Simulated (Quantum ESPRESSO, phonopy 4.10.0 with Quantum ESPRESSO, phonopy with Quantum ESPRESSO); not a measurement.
# GdAl (Pm-3m): linear response and finite displacements, part 2 of 2

Wanted: force constants of GdAl (Pm-3m) by two methods.

Quantum ESPRESSO 7.5; DFT PBEsol, scalar-relativistic, plane waves, PseudoDojo norm-conserving, 4f in core pseudopotentials.

So far. Step 8 (Sums over the zone): At 300 K the heat capacity has reached 94 % of the Dulong-Petit value. Step 9 (Zone-centre analysis): The rule moves no optical mode by more than 0.1 cm⁻¹. The relaxed cell has a = 3.582 Å (conventional setting).

### Step 14. Force constants by phonopy

Forces over shifts give the constants, and symmetry fills in the rest; only wavevectors that fit the supercell are exact.

This step: DFT PBEsol, scalar-relativistic, plane waves, PseudoDojo norm-conserving, 4f in core pseudopotentials (phonopy 4.10.0 with Quantum ESPRESSO 7.5).

Contents of phonons.py:

```python
import numpy as np
from ase.io import read
from phonopy import Phonopy
from phonopy.structure.atoms import PhonopyAtoms

cell = PhonopyAtoms(symbols=['Gd', 'Al'],
                    cell=[[3.58172964, 0.0, 0.0], [0.0, 3.58172964, 0.0], [0.0, 0.0, 3.58172964]],
                    scaled_positions=[[0.0, 0.0, 0.0], [0.5, 0.5, 0.5]])
ph = Phonopy(cell, supercell_matrix=np.diag([2, 2, 2]), primitive_matrix=np.eye(3))
ph.generate_displacements(distance=0.02)
n = len(ph.supercells_with_displacements)
print('displaced supercells:', n, 'of', len(ph.supercell), 'atoms')
forces = np.array([read(f'disp-{i + 1:03d}.out', format='espresso-out').get_forces() for i in range(n)])
ph.forces = forces - forces.mean(axis=1, keepdims=True)
ph.produce_force_constants()
ph.symmetrize_force_constants()
ph.run_mesh([2, 2, 2], is_gamma_center=True)
m = ph.get_mesh_dict()
for q, w, f in zip(m['qpoints'], m['weights'], m['frequencies']):
    print('q', np.round(q, 4), 'weight', w, 'THz', np.round(f, 3))
ph.run_mesh([15, 15, 15], is_gamma_center=True)
ph.run_thermal_properties(temperatures=[100, 300, 600, 900], cutoff_frequency=0.05)
for t, F, S, C in zip(*ph.thermal_properties.thermal_properties):
    print(f'T {t:.0f} K  F {F:.3f} kJ/mol  S {S:.3f} J/K/mol  Cv {C:.3f} J/K/mol')
```

Run with:

```sh
> python phonons.py
```

Read from the output:

| Quantity | Value |
| --- | --- |
| Debye temperature (second moment) | 332 K |
| lowest frequency on the path | 0 cm⁻¹ |
| lowest mode on the q mesh (acoustic ones at the zone centre apart) | 27.26 cm⁻¹ |
| zero-point energy per atom | 29.44 meV |
| heat capacity at 300 K | 23.51 J/(mol atoms K) |
| vibrational entropy at 300 K | 36.99 J/(mol atoms K) |

No LO-TO term; unit eigenvectors of the mass-weighted matrix. The modes at Γ (shares of kinetic energy by element, %):

```tsv
mode	frequency (cm⁻¹)	symmetry	Gd %	Al %
1	0.0	T1u	85	15
2	0.0	T1u	85	15
3	0.0	T1u	85	15
4	222.8	T1u	15	85
5	222.8	T1u	15	85
6	222.8	T1u	15	85
```

Frequencies (cm⁻¹) at each irreducible wavevector; negative means imaginary. Frequencies by wavevector:

```tsv
q (fractions)	star	mode 1	mode 2	mode 3	mode 4	mode 5	mode 6
0 0 0	1	0	0	0	222.8	222.8	222.8
-0.5 0 0	3	87.03	87.03	130	220.9	220.9	225.5
-0.5 -0.5 0	3	27.26	27.26	69.27	237.8	259.3	259.3
-0.5 -0.5 -0.5	1	126.1	126.1	126.1	257.2	257.2	257.2
```

Phonopy, no LO-TO term. Phonon branches along the path, in cm⁻¹:

```tsv
point	branch 1	branch 2	branch 3	branch 4	branch 5	branch 6
Γ	0	0	0	223	223	223
halfway	61	61	90	222	222	225
X	87	87	130	221	221	226
halfway	60	79	86	230	244	244
M	27	27	69	238	259	259
halfway	31	71	107	222	226	244
Γ	0	0	0	223	223	223
halfway	77	77	86	237	240	240
R	126	126	126	257	257	257
halfway	58	90	106	236	250	253
X	87	87	130	221	221	226
jump to R	126	126	126	257	257	257
halfway	91	91	102	248	258	258
M	27	27	69	238	259	259
```

The phonon density of states has structure finer than the step of the table below, so its rows give means over 10 cm⁻¹, whole bins alone (the curve runs from -10 to 277 cm⁻¹). Peaks (cm⁻¹: height): Al 224.7: 0.0756, 255.3: 0.0670; Gd 53.2: 0.0357, 76.6: 0.0496, 100.1: 0.0457, 255.3: 0.012.

Phonopy on the run's constants, 15x15x15 mesh, Gaussian sigma 2.1 cm-1. Phonon density of states against wavenumber; means over each step; values in 1/cm⁻¹/cell:

```tsv
wavenumber (cm⁻¹)	Al	Gd
0	1.1e-5	7.5e-5
10	5.8e-5	3.2e-4
20	3.1e-4	0.00172
30	0.00142	0.00636
40	0.00338	0.0152
50	0.00484	0.0261
60	0.00417	0.0264
70	0.00351	0.0348
80	0.00359	0.0459
90	0.00323	0.0391
100	0.00253	0.0409
110	0.00106	0.0241
120	2.7e-4	0.00955
130	2.0e-5	0.00113
140	0	6.0e-7
150	0	0
160	0	0
170	0	0
180	0	0
190	0	0
200	0	0
210	0.00238	5.0e-5
220	0.0444	0.00189
230	0.0734	0.00444
240	0.0624	0.00668
250	0.0588	0.0100
260	0.0306	0.00536
270	2.4e-5	3.6e-6
```

Harmonic thermodynamic functions per atom, summed over the density of states scaled to three modes an atom; melting is ignored. Thermodynamic functions:

```tsv
T (K)	F_vib (meV/atom)	S (J/mol-atom/K)	C_V (J/mol-atom/K)
0	29.44	0	0
50	28.44	5.634	8.94
100	23.25	14.28	16.24
200	1	27.74	21.93
300	-32.81	36.99	23.51
400	-74.85	43.85	24.11
500	-123.2	49.26	24.41
600	-176.6	53.73	24.57
700	-234.3	57.52	24.67
800	-295.7	60.82	24.73
900	-360.3	63.74	24.78
1000	-427.7	66.35	24.81
```

The path and the densities of states were interpolated afterwards from the same force constants.

### Step 15. The two compared: QE ph.x and QE displaced cells

Numbers from this step:

- root-mean-square difference: 0.1 cm⁻¹
- largest difference: 0.25 cm⁻¹
- root-mean-square difference on the path: 0.1 cm⁻¹
- largest difference on the path: 0.3 cm⁻¹

The 12 of 21 modes that differ most. Frequencies side by side:

```tsv
q (reciprocal lattice)	mode	QE ph.x (cm⁻¹)	QE displaced cells (cm⁻¹)
0 0 -0.5	1	86.9	87.03
0 0 -0.5	2	86.9	87.03
0 0 -0.5	3	130.1	130
0 0 -0.5	6	225.5	225.5
0 -0.5 -0.5	1	27.01	27.26
0 -0.5 -0.5	2	27.01	27.26
0 -0.5 -0.5	3	69.13	69.27
0 -0.5 -0.5	5	259.3	259.3
0 -0.5 -0.5	6	259.3	259.3
-0.5 -0.5 -0.5	1	126	126.1
-0.5 -0.5 -0.5	2	126	126.1
-0.5 -0.5 -0.5	3	126	126.1
```

The two runs side by side. Further quantities:

```tsv
quantity	QE ph.x	QE displaced cells
CPU time (s, shared host)	710	1100
```

The interpolated bands of the two lie on top of each other.

At the solved wavevectors the largest difference (acoustic modes at Γ apart) is 0.10 % of the highest mode.

### Step 16. Summary of results

- space group after relaxation: Pm-3m
- volume per atom: 23.0 Å³
- highest optical zone-centre mode (no LO-TO term): 222.8 cm⁻¹
- q mesh: 2×2×2
- lowest mode on the q mesh (acoustic ones at the zone centre apart): 27.0 cm⁻¹
- zero-point energy per atom: 29.3 meV
- heat capacity at 300 K: 23.5 J/(mol atoms K)
- vibrational entropy at 300 K: 37.1 J/(mol atoms K)
- imaginary modes on the q mesh: none

In words: QE ph.x and QE displaced cells agree to 0.25 cm⁻¹ (0.10 % of the highest mode compared) on all solved modes but the acoustic ones at Γ, without the LO-TO term. GdAl (Pm-3m) is dynamically stable on the 2×2×2 mesh; its spectrum reaches 259 cm⁻¹. At the PBEsol level the optical modes of GdAl (Pm-3m) at the zone centre lie at 223 cm⁻¹. These are harmonic frequencies at zero temperature: anharmonic shifts and linewidths and thermal expansion are left out. Spin-orbit coupling is left out, which can matter for the heavy elements here. In a metal the frequencies hang on the k mesh and the smearing, most of all near Kohn anomalies. The 4f electrons are frozen in the core as for a trivalent ion, in files made for PBE, so their moments and any magnetic order are left out. The relaxation ran at 44 Ry, under the 52 Ry recommended for these files; the stress of so short a basis can leave the cell about one per cent too small. The q mesh stands for a supercell only 7.2 Å across, so branches between the solved wavevectors are rough. The structure comes from a database and need not be the phase that is stable at ambient conditions.

Measured cost of this study's runs, whether or not they are used above (PBEsol, GdAl, cutoff 44 Ry), on shared hosts:

| program | run | atoms | k-mesh | q-mesh | supercell | hardware | runs | wall time |
| --- | --- | --- | --- | --- | --- | --- | --- | --- |
| Quantum ESPRESSO's pw.x | SCF | 2 | 6×6×6 | – | – | 4 MPI ranks of Arm Neoverse V2 | 1 | 1.9 s |
| Quantum ESPRESSO's pw.x | cell relaxation | 2 | 8×8×8 | – | – | 4 MPI ranks of Arm Neoverse V2 | 1 | 15 s |
| Quantum ESPRESSO's pw.x | SCF | 2 | 8×8×8 | – | – | 4 MPI ranks of Arm Neoverse V2 | 1 | 3.4 s |
| Quantum ESPRESSO's ph.x | phonons by linear response | 2 | 8×8×8 | 2×2×2 | – | 4 MPI ranks of Arm Neoverse V2 | 1 | 2.9 min |
| Quantum ESPRESSO's q2r.x | real-space force constants | 2 | 8×8×8 | 2×2×2 | – | 1 thread of Arm Neoverse V2 | 1 | 0.47 s |
| Quantum ESPRESSO's matdyn.x | phonon dispersion | 2 | 8×8×8 | 2×2×2 | – | 1 thread of Arm Neoverse V2 | 2 | 0.47 s each |
| Quantum ESPRESSO's matdyn.x | phonon density of states | 2 | 8×8×8 | 2×2×2 | – | 1 thread of Arm Neoverse V2 | 1 | 1.6 s |
| Quantum ESPRESSO's dynmat.x | zone-centre modes, IR and Raman | 2 | 8×8×8 | – | – | 1 thread of Arm Neoverse V2 | 1 | 0.47 s |
| Quantum ESPRESSO's pw.x | SCF | 16 in the unit cell | 4×4×4 | – | 2×2×2 | 1 thread of Arm Neoverse V2 | 2 | 9.1 to 9.2 min each |

Each time is that of one step. Some steps read the files of earlier runs, which need not all be listed here.

[Host names and launcher messages were left out of these logs when they were recorded.]

[Logs are printed without paths, hosts, clocks, repeated set-up lines and the standing remarks that a program may print on its own settings, such as how far it seeks lower states.]

[Hosts, paths, dates, database ids (printed as entryN), source tags and the programs' standing remarks are cut or masked in the printed files.]
